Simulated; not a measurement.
**Polarisability and absorbance of two-dimensional WO2 (model structure)**

A sheet has no bulk dielectric constant, so the results for WO2 (model structure) are given per area. The structure is a model built here, which may or may not match a known phase.

Main program and level: unnamed code; DFT, PBE, plane-wave PAW, default files, scalar-relativistic, independent-particle optical response without local fields.

## 1. The starting structure

The cell holds 3 atoms: 1 W and 2 O. Its edges and angles: a = 2.583 Å, b = 2.583 Å, c = 28.861 Å, α = 90.0°, β = 90.0°, γ = 120.0°. All S replaced by O in a single layer of WS2. Vacuum lies along c. The height across the vacuum is the one that the program set for its solve, not the one typed.

## 2. Relaxation

Spectra hang on bond lengths, so the cell is first brought to its minimum.

This step: DFT, PBE, plane-wave PAW, default files, scalar-relativistic, relaxation.

input.yaml

```yaml
crystal:
  lattice:
    - [2.58275601, 0.0, 0.0]
    - [-1.29137801, 2.23673232, 0.0]
    - [0.0, 0.0, 19.11892362]
  atoms:
    - { symbol: W, position: [0.66666667, 0.33333333, 0.5] }
    - { symbol: O, position: [0.0, 0.0, 0.56617403] }
    - { symbol: O, position: [0.0, 0.0, 0.43382597] }
  periodic: [true, true, false]
kpoints:
  mp_grid: { grid: [12, 12, 1] }
scf:
  occupations: { method: fermi_dirac, width: 0.05 }
hamiltonian:
  xc: pbe
  pseudopotentials: { kind: paw }
output:
  forces: true
  stress: true
relax:
  f_tol: 0.02
  max_steps: 50
  cell: {}
```

Run with:

```
$ dft run input.yaml --threads 4 --pin off --max-ram 8192MiB --backend cpu --events-out ev --progress --plain --runs-dir out
```

Numbers of over 12 decimals in the logs are rounded to 6 here.

The log of the run:

```text
Warning: crystal.periodic: the lattice vector that does not repeat stood 0.000° off the slab's normal, 19.119 Å along it as the deck builds it. The run solves the slab on a vector along the normal, 28.861 Å long, with every atom where it was (on the deck's vector they left 16.59 Å outside them, and the widest stretch free of ions among them is 1.27 Å). A fractional position that the run reports is one of the run's ce [...]
crystal.periodic: the lattice vector that does not repeat stood 0.000° off the slab's normal, 19.119 Å along it as the deck builds it. The run solves the slab on a vector along the normal, 28.861 Å long, with every atom where it was (on the deck's vector they left 16.59 Å outside them, and the widest stretch free of ions among them is 1.27 Å). A fractional position that the run reports is one of the run's cell, which [...]
Engine: dft, aarch64-unknown-linux-gnu
Pseudopotentials: kind: paw
Pseudopotential: W, paw, valence charge 14, recommended cutoff 420 eV (normal), W.paw
Pseudopotential: O, paw, valence charge 6, recommended cutoff 420 eV (normal), O.paw
Functional definition: PBE
  parameter kappa = 0.804
  parameter beta = 0.066725
  exchange = pbe_x(kappa = kappa, mu = beta*pi^2/3)
  correlation = pbe_c(beta = beta)
Crystal: 3 atoms, lattice volume = 166.726 Å³
Basis set: ecut = 420 eV, 3343 PW (Γ), exchange–correlation on 36×36×400 points (8 copies of the dense FFT grid, shifted against one another)
Bands: 17, of which v1, the nominal top of the filled ones, is band 13 counted from 1 (12 counted from 0)
Symmetry: 12 space group operations
Space group: P-6m2 (ITA 187), of the structure as read, at distance tolerance 5.5e-5 Å
k-points: 19 of 144 (time reversal used)
Non-local potential: W, projectors of the file, l = 0: 3, l = 1: 2, l = 2: 2, l = 3: 1
Non-local potential: O, projectors of the file, l = 0: 2, l = 1: 2, l = 2: 1
PAW form: soft (Blöchl's): semilocal exchange-correlation on the pseudo side does not see the compensation charge
PAW one-centre angular grid: W, 590 points (default); XC on 64 Gauss nodes
PAW one-centre angular grid: O, 110 points (default); XC on 64 Gauss nodes
Initial density: superposition of atomic densities (neutral atoms: chi_scale 0, normalization atom), corrected by the library's trained network
Initial wavefunctions: pseudopotential atomic-orbital guess
Functional: x = pbe(κ = 0.804, μ = 0.219515), c = pbe(β = 0.066725)
SCF iter   1: F=—  HF=-11518.972881 eV  |F-HF|=—  |Δ(HF+E_count)|=         —  Δρ=7.26e-3  dr2=9.50e-2  ethr=1.77e-3  ⟨swp⟩=16.0  Hψ=3465  notcnv=0
preconditioner: auto → Resta (q_TF=auto, 2.002 Å⁻¹)  ε∞=1.8  [insulator: Δε(μ)=2.813 eV  Ē_g=13.262 eV  σ=0.050 eV  W_gap=1.00  n_scr=18 (ndim 8)  ℏωp=12.2 eV  f_vac=0.808  D(μ)=0.00/eV (n_scr^D=0)  ε∞_Penn≈1.8  vacuum switching on, ρ_ref=1.3e-2 e/Å³]
SCF iter   2: F=—  HF=-11518.969148 eV  |F-HF|=—  |Δ(HF+E_count)|=   3.73e-3  Δρ=5.36e-3  dr2=4.89e-2  ethr=3.66e-4  ⟨swp⟩=4.5  Hψ=993  notcnv=0
SCF iter   3: F=—  HF=-11518.960188 eV  |F-HF|=—  |Δ(HF+E_count)|=   8.96e-3  Δρ=1.84e-3  dr2=3.56e-3  ethr=1.88e-4  ⟨swp⟩=3.5  Hψ=720  notcnv=0
SCF iter   4: F=—  HF=-11518.961306 eV  |F-HF|=—  |Δ(HF+E_count)|=   1.12e-3  Δρ=3.70e-4  dr2=1.93e-4  ethr=1.37e-5  ⟨swp⟩=3.6  Hψ=772  notcnv=0
SCF iter   5: F=—  HF=-11518.961286 eV  |F-HF|=—  |Δ(HF+E_count)|=   1.96e-5  Δρ=9.06e-5  dr2=1.25e-5  ethr=7.44e-7  ⟨swp⟩=4.0  Hψ=811  notcnv=0
SCF iter   6: F=—  HF=-11518.961300 eV  |F-HF|=—  |Δ(HF+E_count)|=   1.35e-5  Δρ=2.92e-5  dr2=1.28e-6  ethr=4.83e-8  ⟨swp⟩=3.7  Hψ=724  notcnv=0
SCF iter   7: F=-11518.961300 eV  HF=-11518.961300 eV  |F-HF|=1.85e-8  |Δ(HF+E_count)|=   2.06e-7  Δρ=7.10e-6  dr2=4.14e-8  ethr=3.85e-10  ⟨swp⟩=8.5  Hψ=2417  notcnv=0
SCF 1 converged in 7 iterations: F = -11518.961300 eV  dr2 = 4.14e-8
  greatest PAW one-centre occupation: 0.999 electrons in one spin orbital (limit 2), on the W atom at site 0 (counted from 0), in its partial waves of l = 0
relax step   1: F+E_penalty+E_count = -11518.96129995 eV  Δ(F+E_penalty+E_count) = +0.000e0 eV  max|allowed force component| = 1.841e0 eV/Å  Δτ_max = 0.0000 Å  P = +51.217 N/m  Ω = 166.726 Å³  fix = [c, alpha, beta]  reactions: c +0.000 N/m  (7 SCF iters, dr2 threshold 1.00e-7 eV, accepted)
Crystal: 3 atoms, lattice volume = 183.462 Å³
Basis set: ecut = 420 eV, 3619 PW (Γ), exchange–correlation on 36×36×400 points (8 copies of the dense FFT grid, shifted against one another)
Initial density: handed on by an earlier stage of this run
Initial wavefunctions: those handed on with the density
iter 1 solved again at ethr=2.59e-4 eV; its pass at ethr=3.10e-3 eV (dr2=6.72e-2 eV) is discarded
SCF iter   1: F=—  HF=-11520.178705 eV  |F-HF|=—  |Δ(HF+E_count)|=         —  Δρ=6.00e-3  dr2=6.82e-2  ethr=2.59e-4  ⟨swp⟩=3.1  Hψ=3397  notcnv=0
preconditioner: auto → Resta (q_TF=auto, 1.970 Å⁻¹)  ε∞=1.9  [insulator: Δε(μ)=2.394 eV  Ē_g=12.529 eV  σ=0.050 eV  W_gap=1.00  n_scr=18 (ndim 8)  ℏωp=11.6 eV  f_vac=0.813  D(μ)=0.00/eV (n_scr^D=0)  ε∞_Penn≈1.9  vacuum switching on, ρ_ref=1.1e-2 e/Å³]
SCF iter   2: F=—  HF=-11520.158201 eV  |F-HF|=—  |Δ(HF+E_count)|=   2.05e-2  Δρ=1.81e-3  dr2=7.99e-3  ethr=2.59e-4  ⟨swp⟩=3.0  Hψ=676  notcnv=0
SCF iter   3: F=—  HF=-11520.158270 eV  |F-HF|=—  |Δ(HF+E_count)|=   6.91e-5  Δρ=1.67e-3  dr2=5.82e-3  ethr=3.07e-5  ⟨swp⟩=3.5  Hψ=865  notcnv=0
SCF iter   4: F=—  HF=-11520.157231 eV  |F-HF|=—  |Δ(HF+E_count)|=   1.04e-3  Δρ=5.87e-4  dr2=2.78e-4  ethr=2.24e-5  ⟨swp⟩=3.4  Hψ=634  notcnv=0
SCF iter   5: F=—  HF=-11520.157298 eV  |F-HF|=—  |Δ(HF+E_count)|=   6.66e-5  Δρ=8.87e-5  dr2=8.60e-6  ethr=1.07e-6  ⟨swp⟩=3.6  Hψ=794  notcnv=0
SCF iter   6: F=—  HF=-11520.157296 eV  |F-HF|=—  |Δ(HF+E_count)|=   2.29e-6  Δρ=4.24e-5  dr2=1.71e-6  ethr=3.31e-8  ⟨swp⟩=3.5  Hψ=696  notcnv=0
SCF iter   7: F=-11520.157295 eV  HF=-11520.157295 eV  |F-HF|=5.57e-8  |Δ(HF+E_count)|=   3.61e-7  Δρ=8.19e-6  dr2=7.63e-8  ethr=1.15e-9  ⟨swp⟩=7.3  Hψ=2238  notcnv=0
SCF 2 converged in 7 iterations: F = -11520.157295 eV  dr2 = 7.63e-8
  greatest PAW one-centre occupation: 1.000 electrons in one spin orbital (limit 2), on the W atom at site 0 (counted from 0), in its partial waves of l = 0
relax step   2: F+E_penalty+E_count = -11520.15729512 eV  Δ(F+E_penalty+E_count) = -1.196e0 eV  max|allowed force component| = 5.286e-1 eV/Å  Δτ_max = 0.0092 Å  P = +19.128 N/m  Ω = 183.462 Å³  energy of the carried Pulay correction = -1.508e-2 eV  fix = [c, alpha, beta]  reactions: c +0.000 N/m  (7 SCF iters, dr2 threshold 3.00e-7 eV, accepted)
Crystal: 3 atoms, lattice volume = 195.145 Å³
Basis set: ecut = 420 eV, 3841 PW (Γ), exchange–correlation on 36×36×400 points (8 copies of the dense FFT grid, shifted against one another)
iter 1 solved again at ethr=6.39e-5 eV; its pass at ethr=3.10e-3 eV (dr2=1.66e-2 eV) is discarded
SCF iter   1: F=—  HF=-11520.424240 eV  |F-HF|=—  |Δ(HF+E_count)|=         —  Δρ=3.18e-3  dr2=1.77e-2  ethr=6.39e-5  ⟨swp⟩=3.6  Hψ=3339  notcnv=0
preconditioner: auto → none  [insulator: Δε(μ)=1.705 eV  Ē_g=12.003 eV  σ=0.050 eV  W_gap=1.00  n_scr=16 (ndim 8)  ℏωp=11.3 eV  f_vac=0.813  D(μ)=0.00/eV (n_scr^D=0)  ε∞_Penn≈1.9]
SCF iter   2: F=—  HF=-11520.419726 eV  |F-HF|=—  |Δ(HF+E_count)|=   4.51e-3  Δρ=1.36e-3  dr2=2.14e-3  ethr=6.39e-5  ⟨swp⟩=2.8  Hψ=642  notcnv=0
SCF iter   3: F=—  HF=-11520.420071 eV  |F-HF|=—  |Δ(HF+E_count)|=   3.45e-4  Δρ=9.91e-4  dr2=2.23e-3  ethr=8.23e-6  ⟨swp⟩=3.7  Hψ=847  notcnv=0
SCF iter   4: F=—  HF=-11520.419730 eV  |F-HF|=—  |Δ(HF+E_count)|=   3.41e-4  Δρ=4.11e-4  dr2=1.25e-4  ethr=8.23e-6  ⟨swp⟩=2.7  Hψ=495  notcnv=0
SCF iter   5: F=—  HF=-11520.419773 eV  |F-HF|=—  |Δ(HF+E_count)|=   4.33e-5  Δρ=9.35e-5  dr2=7.19e-6  ethr=4.80e-7  ⟨swp⟩=3.6  Hψ=730  notcnv=0
SCF iter   6: F=-11520.419775 eV  HF=-11520.419775 eV  |F-HF|=3.91e-8  |Δ(HF+E_count)|=   2.35e-6  Δρ=1.58e-5  dr2=2.20e-7  ethr=1.15e-9  ⟨swp⟩=8.1  Hψ=2275  notcnv=0
SCF 3 converged in 6 iterations: F = -11520.419775 eV  dr2 = 2.20e-7
relax step   3: F+E_penalty+E_count = -11520.41977528 eV  Δ(F+E_penalty+E_count) = -2.625e-1 eV  max|allowed force component| = 1.706e-1 eV/Å  Δτ_max = 0.0151 Å  P = +3.902 N/m  Ω = 195.145 Å³  energy of the carried Pulay correction = -2.478e-2 eV  fix = [c, alpha, beta]  reactions: c +0.000 N/m  (6 SCF iters, dr2 threshold 3.00e-7 eV, accepted)
[...]
relax step   4: F+E_penalty+E_count = -11520.43113048 eV  Δ(F+E_penalty+E_count) = -1.136e-2 eV  max|allowed force component| = 4.163e-2 eV/Å  Δτ_max = 0.0018 Å  P = +0.433 N/m  Ω = 198.197 Å³  energy of the carried Pulay correction = -2.721e-2 eV  fix = [c, alpha, beta]  reactions: c +0.000 N/m  (6 SCF iters, dr2 threshold 3.00e-7 eV, accepted)
[...]
relax step   5: F+E_penalty+E_count = -11520.43104992 eV  Δ(F+E_penalty+E_count) = +8.056e-5 eV  max|allowed force component| = 5.888e-3 eV/Å  Δτ_max = 0.0005 Å  P = +0.014 N/m  Ω = 198.544 Å³  energy of the carried Pulay correction = -2.749e-2 eV  fix = [c, alpha, beta]  reactions: c +0.000 N/m  (5 SCF iters, dr2 threshold 2.99e-7 eV, accepted)
[...]
relax step   6: F+E_penalty+E_count = -11520.51553641 eV  Δ(F+E_penalty+E_count) = -8.449e-2 eV  max|allowed force component| = 1.994e-2 eV/Å  Δτ_max = 0.0000 Å  P = +2.033 N/m  Ω = 198.544 Å³  fix = [c, alpha, beta]  reactions: c +0.000 N/m  stress off target by 2.03e0 N/m on what of the cell is left free  SCF on the basis re-selected at this cell (its energy is not comparable with the rows above)  (9 SCF iters)
[...]
relax step   7: F+E_penalty+E_count = -11520.51865282 eV  Δ(F+E_penalty+E_count) = -3.116e-3 eV  max|allowed force component| = 1.486e-3 eV/Å  Δτ_max = 0.0030 Å  P = +0.235 N/m  Ω = 200.493 Å³  energy of the carried Pulay correction = -1.579e-3 eV  fix = [c, alpha, beta]  reactions: c +0.000 N/m  (5 SCF iters, dr2 threshold 3.00e-7 eV, accepted)
[...]
relax step   8: F+E_penalty+E_count = -11520.51849742 eV  Δ(F+E_penalty+E_count) = +1.554e-4 eV  max|allowed force component| = 2.904e-3 eV/Å  Δτ_max = 0.0007 Å  P = +0.010 N/m  Ω = 200.758 Å³  energy of the carried Pulay correction = -1.804e-3 eV  fix = [c, alpha, beta]  reactions: c +0.000 N/m  (4 SCF iters, dr2 threshold 8.83e-8 eV, accepted)
iter 1 solved again at ethr=1.32e-7 eV; its pass at ethr=3.10e-3 eV (dr2=3.42e-5 eV) is discarded
SCF iter   1: F=—  HF=-11520.519907 eV  |F-HF|=—  |Δ(HF+E_count)|=         —  Δρ=6.71e-5  dr2=1.03e-6  ethr=1.32e-7  ⟨swp⟩=7.6  Hψ=5023  notcnv=0
preconditioner: auto → none  [insulator: Δε(μ)=1.371 eV  Ē_g=11.746 eV  σ=0.050 eV  W_gap=1.00  n_scr=16 (ndim 8)  ℏωp=11.1 eV  f_vac=0.812  D(μ)=0.00/eV (n_scr^D=0)  ε∞_Penn≈1.9]
SCF iter   2: F=—  HF=-11520.520175 eV  |F-HF|=—  |Δ(HF+E_count)|=   2.68e-4  Δρ=3.53e-5  dr2=1.01e-6  ethr=3.96e-9  ⟨swp⟩=3.8  Hψ=796  notcnv=0
SCF iter   3: F=—  HF=-11520.520250 eV  |F-HF|=—  |Δ(HF+E_count)|=   7.46e-5  Δρ=2.40e-5  dr2=3.13e-7  ethr=3.89e-9  ⟨swp⟩=2.8  Hψ=547  notcnv=0
SCF iter   4: F=—  HF=-11520.520325 eV  |F-HF|=—  |Δ(HF+E_count)|=   7.56e-5  Δρ=1.02e-5  dr2=4.05e-8  ethr=1.20e-9  ⟨swp⟩=3.2  Hψ=613  notcnv=0
SCF iter   5: F=—  HF=-11520.520355 eV  |F-HF|=—  |Δ(HF+E_count)|=   2.94e-5  Δρ=2.24e-6  dr2=1.49e-9  ethr=1.56e-10  ⟨swp⟩=4.0  Hψ=780  notcnv=0
SCF iter   6: F=—  HF=-11520.520359 eV  |F-HF|=—  |Δ(HF+E_count)|=   4.05e-6  Δρ=3.54e-7  dr2=6.15e-11  ethr=5.74e-12  ⟨swp⟩=4.2  Hψ=756  notcnv=0
SCF iter   7: F=-11520.520359 eV  HF=-11520.520359 eV  |F-HF|=1.04e-8  |Δ(HF+E_count)|=   2.80e-7  Δρ=8.08e-8  dr2=9.65e-12  ethr=1.00e-12  ⟨swp⟩=13.5  Hψ=2669  notcnv=0
SCF 9 converged in 7 iterations: F = -11520.520359 eV  dr2 = 9.65e-12
relax step   9: F+E_penalty+E_count = -11520.52035885 eV  Δ(F+E_penalty+E_count) = -1.861e-3 eV  max|allowed force component| = 3.355e-3 eV/Å  Δτ_max = 0.0000 Å  P = +0.027 N/m  Ω = 200.758 Å³  fix = [c, alpha, beta]  reactions: c +0.000 N/m  stress off target by 2.66e-2 N/m on what of the cell is left free  SCF on the basis re-selected at this cell (its energy is not comparable with the rows above)  (7 SCF iters)
basis re-selected at this cell: Δ(F+E_penalty+E_count) = -1.861e-3 eV, ΔP = +0.016 N/m vs the last step (what re-selecting the basis moved, of the pressure what is left beyond the Pulay correction that the steps carried, after the strain that the cell walked since its last selection, with what the two solves' SCF thresholds leave and, on support functions, any second-order correction that the steps lacked; it is no m [...]
SCF converged after 7 iterations
Free energy (F): -11520.520359 eV
Harris-Foulkes:  -11520.520359 eV  (|F-HF|=1.04e-8)
Internal energy: -11520.520359 eV  (E = F + TS)
E sigma→0 (E₀):  -11520.520359 eV
Entropy (-TS):   -0.000000 eV (-0.000 meV/atom)
Fermi energy:    -5.650970 eV
--- Per-component energies (eV) ---
  E_band       = -703.300734
  E_kinetic    = 800.103897
  E_local      = -55064.436975  (includes V_loc(G=0)·N_el)
  E_nonlocal   = 94.453031
  E_hartree    = 27044.174007
  E_xc         = -414.204843
  E_vxc        = -426.648414  (∫ρ·V_xc dr)
  E_paw        = -8877.489570  (= ΣΔE_a)
  E_vpaw       = -195.125425  (= ΣTr[D̂ρ^β])
  E_aug_tail   = 0.004753  (compensation charges beyond the density's cutoff)
  E_ewald      = 24896.875339
  E_smearing   = -0.000000  (= −TS)
  E_closure    = -0.000000  (closes the sum)
  Σ components = -11520.520359   (vs F -11520.520359, Δ=0.00e0)
--- Forces (eV/Å), atoms counted from 1 ---
  atom   1  W     -0.00000000     0.00000000     0.00000000
  atom   2  O     -0.00000000     0.00000000     0.00335503
  atom   3  O     -0.00000000     0.00000000    -0.00335503
  max |Σ_I F_I| component: 3.52e-16 eV/Å
--- 2D stress c σ (N/m, compression-positive) ---
        0.026555       0.000000      -0.000000
        0.000000       0.026555       0.000000
       -0.000000       0.000000       0.000000
  P = ½ c Tr σ = 0.0266 N/m
--- Relaxed structure (7 steps of the walk, 7 accepted, 2 SCFs on fresh bases) ---
  F+E_penalty+E_count = -11520.52035885 eV   max|allowed force component| = 3.355e-3 eV/Å   (the final SCF, on the basis selected at the relaxed cell)
  cell:  # Å, volume = 200.7583 Å³
    - [2.834119, 3.1676996831538593e-9, 0]
    - [-1.417059, 2.454419, 0]
    - [0, 0, 28.860705]
  atoms:
    - { symbol: W, position: [0.666667, 0.333333, 0.331228] }
    - { symbol: O, position: [2.4461068523467734e-17, -2.4671622746198937e-17, 0.374047] }
    - { symbol: O, position: [2.488217696947364e-17, -2.4671622746742422e-17, 0.288409] }
```

It took 40 s on 4 threads of Arm Neoverse N1, shared host; peak memory 0.44 GiB; 1.7 min of CPU time.

With the open boundary the program solves in a cell lengthened to 28.9 Å along the normal; volumes below are of that cell.

Relaxation path:

```
step  energy less that of the first step (eV)  largest force component (eV/Å)  volume (Å³)
   1                                   0.0000                          1.8410       166.73
   2                                  -1.1960                          0.5286       183.46
   3                                  -1.4585                          0.1706       195.15
   4                                  -1.4698                          0.0416       198.20
   5                                  -1.4697                          0.0059       198.54
  6*                                  -1.5542                          0.0199       198.54
   7                                  -1.5574                          0.0015       200.49
   8                                  -1.5572                          0.0029       200.76
  9*                                  -1.5591                          0.0034       200.76
```

Relaxation steps marked * repeat the geometry before them on a plane-wave basis chosen anew for their cell, so energy and pressure can jump there.

The run keeps the 12 symmetry operations that it works with, so distortions that break them were not tested.

```
cell as run  before  after  change
      a (Å)   2.583  2.834  +9.7 %
      b (Å)   2.583  2.834  +9.7 %
```

The atoms that moved most (Å, along periodic axes as changes of fractional coordinates times the final cell, across vacuum about the mean position):

```
atom     dx     dy      dz  length
  O2  0.000  0.000  -0.029   0.029
  O3  0.000  0.000   0.029   0.029
```

The relaxed structure:

```cif
data_structure
_symmetry_space_group_name_H-M 'P 1'
_symmetry_Int_Tables_number 1
_cell_length_a 2.8341
_cell_length_b 2.8341
_cell_length_c 28.8607
_cell_angle_alpha 90.000
_cell_angle_beta 90.000
_cell_angle_gamma 120.000
_cell_volume 200.76
loop_
_atom_site_label
_atom_site_type_symbol
_atom_site_fract_x
_atom_site_fract_y
_atom_site_fract_z
_atom_site_occupancy
W1 W 0.66667 0.33333 0.33123 1
O2 O 0.00000 0.00000 0.37405 1
O3 O 0.00000 0.00000 0.28841 1
```

The relaxation ends with a largest force component of 0.0034 eV/Å.

(Continued in part 2 of 2.)

[Logs are printed without paths, hosts, clocks, repeated set-up lines and the standing remarks that a program may print on its own settings, such as how far it seeks lower states.]

[Hosts, paths, dates, database ids (printed as entryN), source tags and the programs' standing remarks are cut or masked in the printed files.]
